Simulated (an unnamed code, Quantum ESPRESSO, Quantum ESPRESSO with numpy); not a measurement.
# Quantum ESPRESSO and the unnamed code on the carriers of LiHF2, part 3 of 4

Aim: do two plane-wave programs agree on the gap, masses and deformation potentials of LiHF2?

Quantum ESPRESSO 7.5 and the unnamed code; DFT LDA, scalar-relativistic, plane waves, GBRV ultrasoft pseudopotentials (the session's first sound run).

So far, gap on the ground-state mesh (eV): step 2 (ground state, Quantum ESPRESSO) 8.20.

## Step 5: Transport from the interpolated bands, Quantum ESPRESSO

The bands are interpolated by star functions and summed on a fine mesh. With rigid bands and one relaxation time τ, the Seebeck coefficient is free of τ and the conductivities scale with it.

This step: DFT LDA, scalar-relativistic, plane waves, GBRV ultrasoft pseudopotentials (Quantum ESPRESSO with numpy post-processing).

Numbers from this step:

| Item | Value |
| --- | --- |
| hole density-of-states mass at 300 K | 12.8 m_e, all valleys |
| electron density-of-states mass at 300 K | 0.762 m_e, all valleys; rough where light |
| gap used | 8.198 eV |

Mean of the diagonal. Seebeck coefficient against n-type doping:

| n-type doping (cm^-3) | 300 K (μV/K) | 600 K (μV/K) | 900 K (μV/K) |
| --- | --- | --- | --- |
| 1.0e17 | -655 | -746 | -800 |
| 1.0e18 | -457 | -548 | -602 |
| 3.0e18 | -364 | -453 | -508 |
| 1.0e19 | -263 | -351 | -405 |
| 3.0e19 | -176 | -259 | -312 |
| 1.0e20 | -97.8 | -167 | -215 |
| 3.0e20 | -51.5 | -98.1 | -136 |
| 1.0e21 | -24.7 | -49.2 | -72.4 |

Mean of the diagonal. Seebeck coefficient against p-type doping:

| p-type doping (cm^-3) | 300 K (μV/K) | 600 K (μV/K) | 900 K (μV/K) |
| --- | --- | --- | --- |
| 1.0e17 | 995 | 1080 | 1126 |
| 1.0e18 | 797 | 881 | 928 |
| 3.0e18 | 702 | 787 | 833 |
| 1.0e19 | 599 | 683 | 729 |
| 3.0e19 | 504 | 588 | 635 |
| 1.0e20 | 401 | 485 | 531 |
| 3.0e20 | 308 | 390 | 436 |
| 1.0e21 | 209 | 289 | 334 |

Settings: bands on 12×12×12 points, 1086 star functions (5 a point), sums on 81×81×81; no shift of the gap.

## Step 6: Deformation potentials, Quantum ESPRESSO

Levels of different cells share no zero. Differences between bands need none; single edges are taken against the potential at the nuclei and a deep semicore band.

This step gave:

- modulus for uniform scaling (Voigt): 71.2 GPa
- conduction volume potential: -2.08 eV, from the deepest semicore band
- valence volume potential: 2.769 eV, from the deepest semicore band
- longitudinal constants: 87.5, 87.5, 249.9 GPa, along x, y and z of the run's Cartesian frame, ions relaxed
- effective acoustic potentials: 2.18, 4.21 eV, electrons and holes, as the scattering model takes them: the volume part, with a shear part where a uniaxial potential or b and d were obtained; below cubic symmetry the r.m.s. over the strain directions that were run, each counted once
- bulk modulus: 56.2 GPa
- volume deformation potential of the gap: -4.849 eV, dE_gap/dlnV
- pressure coefficient of the gap: 79.5 meV/GPa

Central differences at +-0.01; hydro per unit volume strain; mean over a degenerate set; potential at the nuclei: smooth potential under a Gaussian of 0.2 Å, mean over atoms; neither reference gives absolute potentials. Deformation, by row:

| strain | band | point | kx (Å⁻¹) | ky (Å⁻¹) | kz (Å⁻¹) | dE/d(strain), from the electrostatic potential at the nuclei (eV) | the same from the deepest semicore band (eV) | lowest branch less the mean (eV) | highest branch less the mean (eV) |
| --- | --- | --- | --- | --- | --- | --- | --- | --- | --- |
| hydro | conduction | Γ | 0 | 0 | 0 | -4.718 | -2.08 | - | - |
| hydro | valence | (0.38,0.44,0.44) | 0.142 | 0.082 | -0.611 | 0.131 | 2.769 | - | - |
| xx | conduction | Γ | 0 | 0 | 0 | -5.081 | -3.085 | - | - |
| xx | valence | (0.38,0.44,0.44) | 0.142 | 0.082 | -0.611 | -0.177 | 1.819 | - | - |
| xx | valence | (0.38,0.44,0.44) | 0 | -0.164 | -0.611 | -1.861 | 0.135 | - | - |
| zz | conduction | Γ | 0 | 0 | 0 | -3.992 | -0.077 | - | - |
| zz | valence | (0.38,0.44,0.44) | 0.142 | 0.082 | -0.611 | 1.846 | 5.762 | - | - |

One per cent more volume, by uniform scaling, moves the gap of 8.20 eV by -48 meV.

## Step 7: Zone-centre phonons and dielectric response, Quantum ESPRESSO

Polar scattering is set by the two dielectric constants and the longitudinal optical modes, which linear response at the zone centre gives.

This step: DFT LDA, scalar-relativistic, plane waves, GBRV ultrasoft pseudopotentials (Quantum ESPRESSO 7.5).

Contents of ph.in:

```
phonons
&INPUTPH
  prefix = 'x'
  outdir = './tmp'
  fildyn = 'g.dyn'
  tr2_ph = 1.0d-16
  epsil  = .true.
/
0.000000000 0.000000000 0.000000000
```

Contents of scf.in:

```
&CONTROL
  calculation = 'scf'
  prefix      = 'x'
  outdir      = './tmp'
  pseudo_dir  = './pseudo'
  tprnfor     = .true.
  tstress     = .true.
/
&SYSTEM
  ibrav       = 0
  nat         = 4
  ntyp        = 3
  ecutwfc     = 45.0
  ecutrho     = 270.0
  occupations = 'fixed'
  nbnd        = 11
/
&ELECTRONS
  conv_thr         = 1.0d-12
  mixing_beta      = 0.7
  electron_maxstep = 100
/
ATOMIC_SPECIES
 Li      6.9400  Li.upf
 H       1.0080  H.upf
 F      18.9984  F.upf
CELL_PARAMETERS angstrom
     1.441544658    0.832276197    4.339390717
    -1.441544658    0.832276197    4.339390717
     0.000000000   -1.664552393    4.339390717
ATOMIC_POSITIONS crystal
 Li     0.000000000   0.000000000   0.000000000
 H      0.500000000   0.500000000   0.500000000
 F      0.412503958   0.412503958   0.412503958
 F      0.587496042   0.587496042   0.587496042
K_POINTS automatic
 9 9 9 0 0 0
```

Run with:

```sh
$ OMP_NUM_THREADS=1 mpirun -n 4 ph.x -nk 4 -in ph.in > ph.out
```

Output:

```text
[banner, memory and clock lines left out]
Program PHONON v.7.5

     ./tmp/x.save/

     IMPORTANT: XC functional enforced from input :
     Exchange-correlation= PZ
                           (   1   1   0   0   0   0   0)
     Any further DFT definition will be discarded
     Please, verify this is what you really want

     G-vector sticks info

     Reading collected, re-writing distributed wavefunctions in ./tmp/

     Number and degeneracy of irreps per q-point
       N         xq(1)         xq(2)         xq(3)   N irreps
       1   0.000000000   0.000000000   0.000000000       8
        1   2   1   1   1   2   2   2

     Calculation of q =    0.0000000   0.0000000   0.0000000

     phonons

     bravais-lattice index     =            0
     lattice parameter (alat)  =       8.7829  a.u.
     unit-cell volume          =     210.8008 (a.u.)^3
     number of atoms/cell      =            4
     number of atomic types    =            3
     kinetic-energy cut-off    =      45.0000  Ry
     charge density cut-off    =     270.0000  Ry
     convergence threshold     =      1.0E-16
     beta                      =       0.7000
     number of iterations used =            4
     Exchange-correlation= PZ
                           (   1   1   0   0   0   0   0)

     celldm(1)=    8.78287  celldm(2)=    0.00000  celldm(3)=    0.00000
     celldm(4)=    0.00000  celldm(5)=    0.00000  celldm(6)=    0.00000

     crystal axes: (cart. coord. in units of alat)
               a(1) = (  0.3102  0.1791  0.9337 )
               a(2) = ( -0.3102  0.1791  0.9337 )
               a(3) = (  0.0000 -0.3581  0.9337 )

     reciprocal axes: (cart. coord. in units 2 pi/alat)
               b(1) = (  1.6121  0.9307  0.3570 )
               b(2) = ( -1.6121  0.9307  0.3570 )
               b(3) = (  0.0000 -1.8614  0.3570 )

     Atoms inside the unit cell:

     Cartesian axes

     site n.  atom      mass           positions (alat units)
        1  Li      6.9400   tau(    1) = (    0.00000    0.00000    0.00000  )
        2  H       1.0080   tau(    2) = (    0.00000    0.00000    1.40050  )
        3  F      18.9984   tau(    3) = (   -0.00000    0.00000    1.15542  )
        4  F      18.9984   tau(    4) = (   -0.00000    0.00000    1.64557  )

     Computing dynamical matrix for
                    q = (   0.0000000   0.0000000   0.0000000 )

     13 Sym.Ops. (with q -> -q+G )

     G cutoff =  527.5657  (  15745 G-vectors)     FFT grid: ( 45, 45, 45)
     G cutoff =  351.7105  (   8585 G-vectors)  smooth grid: ( 40, 40, 40)
     number of k points=    85
                       cart. coord. in units 2pi/alat
        k(    1) = (   0.0000000   0.0000000   0.0000000), wk =   0.0027435
        k(    2) = (   0.0000000  -0.2068265   0.0396684), wk =   0.0164609
        k(    3) = (   0.0000000  -0.4136530   0.0793368), wk =   0.0164609
        k(    4) = (   0.0000000  -0.6204795   0.1190053), wk =   0.0164609
        k(    5) = (   0.0000000  -0.8273060   0.1586737), wk =   0.0164609
        k(    6) = (  -0.1791170  -0.1034132   0.0793368), wk =   0.0164609
        k(    7) = (  -0.1791170  -0.3102397   0.1190053), wk =   0.0329218
        k(    8) = (  -0.1791170  -0.5170662   0.1586737), wk =   0.0329218
        k(    9) = (  -0.1791170  -0.7238927   0.1983421), wk =   0.0329218
        k(   10) = (  -0.1791170   0.9307192  -0.1190053), wk =   0.0329218
        k(   11) = (  -0.1791170   0.7238927  -0.0793368), wk =   0.0329218
        k(   12) = (  -0.1791170   0.5170662  -0.0396684), wk =   0.0329218
        k(   13) = (  -0.1791170   0.3102397  -0.0000000), wk =   0.0164609
        k(   14) = (  -0.3582340  -0.2068265   0.1586737), wk =   0.0164609
        k(   15) = (  -0.3582340  -0.4136530   0.1983421), wk =   0.0329218
        k(   16) = (  -0.3582340  -0.6204795   0.2380105), wk =   0.0329218
[...]
k(   78) = (   0.0000000   1.4477854   0.0793368), wk =   0.0164609
        k(   79) = (   0.0000000   1.2409589   0.1190053), wk =   0.0164609
        k(   80) = (  -0.1791170  -0.1034132   0.4363526), wk =   0.0164609
        k(   81) = (  -0.1791170   1.5511987   0.1190053), wk =   0.0329218
        k(   82) = (  -0.1791170   1.3443722   0.1586737), wk =   0.0329218
        k(   83) = (   1.2538189   0.7238927  -0.1983421), wk =   0.0164609
        k(   84) = (   0.0000000  -0.0000000   0.4760210), wk =   0.0054870
        k(   85) = (   0.0000000   1.6546119   0.1586737), wk =   0.0164609

     PseudoPot. # 1 for Li read from file:
     ./pseudo/Li.upf
     Pseudo is Ultrasoft, Zval =  3.0
     Using radial grid of  751 points,  5 beta functions with:
                l(1) =   0
                l(2) =   0
                l(3) =   0
                l(4) =   1
                l(5) =   1
     Q(r) pseudized with 10 coefficients,  rinner =    1.150   1.150   1.150

     PseudoPot. # 2 for H  read from file:
     ./pseudo/H.upf
     Pseudo is Ultrasoft, Zval =  1.0
     Using radial grid of  615 points,  2 beta functions with:
                l(1) =   0
                l(2) =   0
     Q(r) pseudized with  8 coefficients,  rinner =    0.700

     PseudoPot. # 3 for F  read from file:
     ./pseudo/F.upf
     Pseudo is Ultrasoft, Zval =  7.0
     Using radial grid of  799 points,  4 beta functions with:
                l(1) =   0
                l(2) =   0
                l(3) =   1
                l(4) =   1
     Q(r) pseudized with  8 coefficients,  rinner =    0.950   0.950   0.950

     Mode symmetry, D_3d (-3m)  point group:

     Electric field:
     Dielectric constant
     Born effective charges as d Force / d E

     Atomic displacements:
     There are    8 irreducible representations

     Representation     1      1 modes -  To be done

     Representation     2      2 modes -  To be done

     Representation     3      1 modes -  To be done

     Representation     4      1 modes -  To be done

     Representation     5      1 modes -  To be done

     Representation     6      2 modes -  To be done

     Representation     7      2 modes -  To be done

     Representation     8      2 modes -  To be done

     Alpha used in Ewald sum =   2.7000

     Electric Fields Calculation

      thresh= 1.000E-02 alpha_mix =  0.700 |ddv_scf|^2 =  2.041E-08

      thresh= 1.429E-05 alpha_mix =  0.700 |ddv_scf|^2 =  2.007E-08

      thresh= 1.417E-05 alpha_mix =  0.700 |ddv_scf|^2 =  2.484E-10

      thresh= 1.576E-06 alpha_mix =  0.700 |ddv_scf|^2 =  7.909E-13

      thresh= 8.893E-08 alpha_mix =  0.700 |ddv_scf|^2 =  5.301E-14

      thresh= 2.302E-08 alpha_mix =  0.700 |ddv_scf|^2 =  7.788E-16

      thresh= 2.791E-09 alpha_mix =  0.700 |ddv_scf|^2 =  2.986E-17

     End of electric fields calculation

[...]
atom    4  F     Mean Z*:       -0.99246
      Ex  (       -0.73259       -0.00000        0.00000 )
      Ey  (       -0.00000       -0.73259        0.00000 )
      Ez  (       -0.00000        0.00000       -1.51218 )

          Effective charges Sum: Mean:       -0.00504
             -0.00511       -0.00000       -0.00000
             -0.00000       -0.00511        0.00000
              0.00000        0.00000       -0.00490

          Effective charges (d Force / dE) in cartesian axis with asr applied:
           atom    1  Li    Mean Z*:        1.05867
      E*x (        1.05636        0.00000       -0.00000 )
      E*y (        0.00000        1.05636       -0.00000 )
      E*z (       -0.00000       -0.00000        1.06329 )
           atom    2  H     Mean Z*:        0.92372
      E*x (        0.40627        0.00000       -0.00000 )
      E*y (        0.00000        0.40627       -0.00000 )
      E*z (        0.00000       -0.00000        1.95863 )
           atom    3  F     Mean Z*:       -0.99120
      E*x (       -0.73132        0.00000       -0.00000 )
      E*y (       -0.00000       -0.73132        0.00000 )
      E*z (        0.00000        0.00000       -1.51096 )
           atom    4  F     Mean Z*:       -0.99120
      E*x (       -0.73132       -0.00000        0.00000 )
      E*y (       -0.00000       -0.73132        0.00000 )
      E*z (       -0.00000        0.00000       -1.51096 )

     Representation #   1 mode #   1

     Self-consistent Calculation

      thresh= 1.000E-02 alpha_mix =  0.700 |ddv_scf|^2 =  3.532E-05

      thresh= 5.943E-04 alpha_mix =  0.700 |ddv_scf|^2 =  2.860E-06

      thresh= 1.691E-04 alpha_mix =  0.700 |ddv_scf|^2 =  2.477E-08

      thresh= 1.574E-05 alpha_mix =  0.700 |ddv_scf|^2 =  3.179E-09

      thresh= 5.638E-06 alpha_mix =  0.700 |ddv_scf|^2 =  9.796E-13

      thresh= 9.897E-08 alpha_mix =  0.700 |ddv_scf|^2 =  1.826E-14

      thresh= 1.351E-08 alpha_mix =  0.700 |ddv_scf|^2 =  5.230E-16

      thresh= 2.287E-09 alpha_mix =  0.700 |ddv_scf|^2 =  6.358E-19

     End of self-consistent calculation

     Convergence has been achieved

     Representation #   2 modes #   2   3

     Self-consistent Calculation

      thresh= 1.000E-02 alpha_mix =  0.700 |ddv_scf|^2 =  1.134E-06

[...]
End of self-consistent calculation

     Convergence has been achieved

     Representation #   3 mode #   4

     Self-consistent Calculation

[...]
End of self-consistent calculation

     Convergence has been achieved

     Representation #   4 mode #   5

     Self-consistent Calculation

[...]
End of self-consistent calculation

     Convergence has been achieved

     Representation #   5 mode #   6

     Self-consistent Calculation

[...]
End of self-consistent calculation

     Convergence has been achieved

     Representation #   6 modes #   7   8

     Self-consistent Calculation

[...]
End of self-consistent calculation

     Convergence has been achieved

     Representation #   7 modes #   9  10

     Self-consistent Calculation

[...]
thresh= 8.050E-08 alpha_mix =  0.700 |ddv_scf|^2 =  5.290E-15

      thresh= 7.274E-09 alpha_mix =  0.700 |ddv_scf|^2 =  1.277E-17

     End of self-consistent calculation

     Convergence has been achieved

     Representation #   8 modes #  11  12

     Self-consistent Calculation

      thresh= 1.000E-02 alpha_mix =  0.700 |ddv_scf|^2 =  1.127E-07

      thresh= 3.357E-05 alpha_mix =  0.700 |ddv_scf|^2 =  4.752E-09

      thresh= 6.893E-06 alpha_mix =  0.700 |ddv_scf|^2 =  6.058E-12

      thresh= 2.461E-07 alpha_mix =  0.700 |ddv_scf|^2 =  1.203E-13

      thresh= 3.468E-08 alpha_mix =  0.700 |ddv_scf|^2 =  4.642E-16

      thresh= 2.154E-09 alpha_mix =  0.700 |ddv_scf|^2 =  1.440E-18

     End of self-consistent calculation

     Convergence has been achieved

     Number of q in the star =    1
     List of q in the star:
          1   0.000000000   0.000000000   0.000000000

          Dielectric constant in cartesian axis

          (       1.892597418       0.000000000      -0.000000000 )
          (      -0.000000000       1.892597418      -0.000000000 )
          (       0.000000000      -0.000000000       2.179071348 )

          Effective charges (d Force / dE) in cartesian axis without acoustic sum rule applied (asr)

           atom    1  Li    Mean Z*:        1.05741
      Ex  (        1.05509       -0.00000       -0.00000 )
      Ey  (       -0.00000        1.05509        0.00000 )
      Ez  (       -0.00000        0.00000        1.06206 )
           atom    2  H     Mean Z*:        0.92246
      Ex  (        0.40499       -0.00000        0.00000 )
      Ey  (       -0.00000        0.40499        0.00000 )
      Ez  (        0.00000        0.00000        1.95741 )
           atom    3  F     Mean Z*:       -0.99246
      Ex  (       -0.73259        0.00000        0.00000 )
      Ey  (       -0.00000       -0.73259        0.00000 )
      Ez  (        0.00000        0.00000       -1.51218 )
           atom    4  F     Mean Z*:       -0.99246
      Ex  (       -0.73259       -0.00000        0.00000 )
      Ey  (       -0.00000       -0.73259        0.00000 )
      Ez  (       -0.00000        0.00000       -1.51218 )

          Effective charges Sum: Mean:       -0.00504
             -0.00511       -0.00000       -0.00000
             -0.00000       -0.00511        0.00000
              0.00000        0.00000       -0.00490

          Effective charges (d Force / dE) in cartesian axis with asr applied:
           atom    1  Li    Mean Z*:        1.05867
      E*x (        1.05636        0.00000       -0.00000 )
      E*y (        0.00000        1.05636       -0.00000 )
      E*z (       -0.00000       -0.00000        1.06329 )
           atom    2  H     Mean Z*:        0.92372
      E*x (        0.40627        0.00000       -0.00000 )
      E*y (        0.00000        0.40627       -0.00000 )
      E*z (        0.00000       -0.00000        1.95863 )
           atom    3  F     Mean Z*:       -0.99120
      E*x (       -0.73132        0.00000       -0.00000 )
      E*y (       -0.00000       -0.73132        0.00000 )
      E*z (        0.00000        0.00000       -1.51096 )
           atom    4  F     Mean Z*:       -0.99120
      E*x (       -0.73132       -0.00000        0.00000 )
      E*y (       -0.00000       -0.73132        0.00000 )
      E*z (       -0.00000        0.00000       -1.51096 )

     Diagonalizing the dynamical matrix

     q = (    0.000000000   0.000000000   0.000000000 )

 **************************************************************************
     freq (    1) =      -0.468457 [THz] =     -15.626049 [cm-1]
     freq (    2) =      -0.468457 [THz] =     -15.626049 [cm-1]
     freq (    3) =      -0.397770 [THz] =     -13.268178 [cm-1]
     freq (    4) =       5.142463 [THz] =     171.534104 [cm-1]
     freq (    5) =       5.142463 [THz] =     171.534104 [cm-1]
     freq (    6) =      10.269454 [THz] =     342.552119 [cm-1]
     freq (    7) =      10.269454 [THz] =     342.552119 [cm-1]
     freq (    8) =      11.607390 [THz] =     387.180856 [cm-1]
     freq (    9) =      20.621962 [THz] =     687.874597 [cm-1]
     freq (   10) =      32.938623 [THz] =    1098.714200 [cm-1]
     freq (   11) =      32.938623 [THz] =    1098.714200 [cm-1]
     freq (   12) =      60.534637 [THz] =    2019.218154 [cm-1]
 **************************************************************************

     Mode symmetry, D_3d (-3m)  point group:

     freq (   1-   2) =        -15.6  [cm-1]   --> E_u  L_3'       I
     freq (   3-   3) =        -13.3  [cm-1]   --> A_2u L_2'       I
     freq (   4-   5) =        171.5  [cm-1]   --> E_g  L_3        R
     freq (   6-   7) =        342.6  [cm-1]   --> E_u  L_3'       I
     freq (   8-   8) =        387.2  [cm-1]   --> A_2u L_2'       I
     freq (   9-   9) =        687.9  [cm-1]   --> A_1g L_1        R
     freq (  10-  11) =       1098.7  [cm-1]   --> E_u  L_3'       I
     freq (  12-  12) =       2019.2  [cm-1]   --> A_2u L_2'       I
```

Hardware: 4 MPI ranks of Arm Neoverse V1, shared host.

ε∞:

```
1.89 0.00 0.00
0.00 1.89 0.00
0.00 0.00 2.18
```

Born charge (rows field, columns displacement), before the sum rule (e), principal values of the symmetric part by kind of site:

| atom | atoms with these values | low | middle | high | mean |
| --- | --- | --- | --- | --- | --- |
| Li1 | 1 | 1.06 | 1.06 | 1.06 | 1.06 |
| H2 | 1 | 0.41 | 0.41 | 1.96 | 0.92 |
| F3 | 2 | -1.51 | -0.73 | -0.73 | -0.99 |

In full for Li1:

```
1.06 0.00 0.00
0.00 1.06 0.00
0.00 0.00 1.06
```

Normalised displacements of the dynamical-matrix file; no sum rule. The modes at Γ (shares of kinetic energy by element, %) (negative means imaginary):

| mode | frequency (cm⁻¹) | symmetry | Li % | H % | F % |
| --- | --- | --- | --- | --- | --- |
| 1 | -15.6 | E_u L_3' I | 15 | 2 | 83 |
| 2 | -15.6 | E_u L_3' I | 15 | 2 | 83 |
| 3 | -13.3 | A_2u L_2' I | 15 | 2 | 83 |
| 4 | 171.5 | E_g L_3 R | 0 | 0 | 100 |
| 5 | 171.5 | E_g L_3 R | 0 | 0 | 100 |
| 6 | 342.6 | E_u L_3' I | 85 | 0 | 15 |
| 7 | 342.6 | E_u L_3' I | 85 | 0 | 15 |
| 8 | 387.2 | A_2u L_2' I | 83 | 0 | 16 |
| 9 | 687.9 | A_1g L_1 R | 0 | 0 | 100 |
| 10 | 1098.7 | E_u L_3' I | 0 | 97 | 3 |
| 11 | 1098.7 | E_u L_3' I | 0 | 97 | 3 |
| 12 | 2019.2 | A_2u L_2' I | 1 | 97 | 1 |

Displacements in mode 1 (-15.6 cm⁻¹), the largest set to 1:
```
Li1 1.00 0.00 0.00
H2  1.00 0.00 0.00
F3  1.00 0.00 0.00
F4  1.00 0.00 0.00
```

Displacements in mode 12 (2019.2 cm⁻¹), the largest set to 1:
```
Li1  0.00  0.00  0.05
H2   0.00  0.00 -1.00
F3   0.00  0.00  0.02
F4   0.00  0.00  0.02
```

The three lowest modes stand at up to 16 cm⁻¹ in size, where pure translations would give zero.

[end of part 3 of 4]

[Launcher and loader lines and one remark on files are left out of these logs.]

[Logs are printed without paths, hosts, clocks, repeated set-up lines and the standing remarks that a program may print on its own settings, such as how far it seeks lower states.]

[Hosts, paths, dates, database ids (printed as entryN), source tags and the programs' standing remarks are cut or masked in the printed files.]
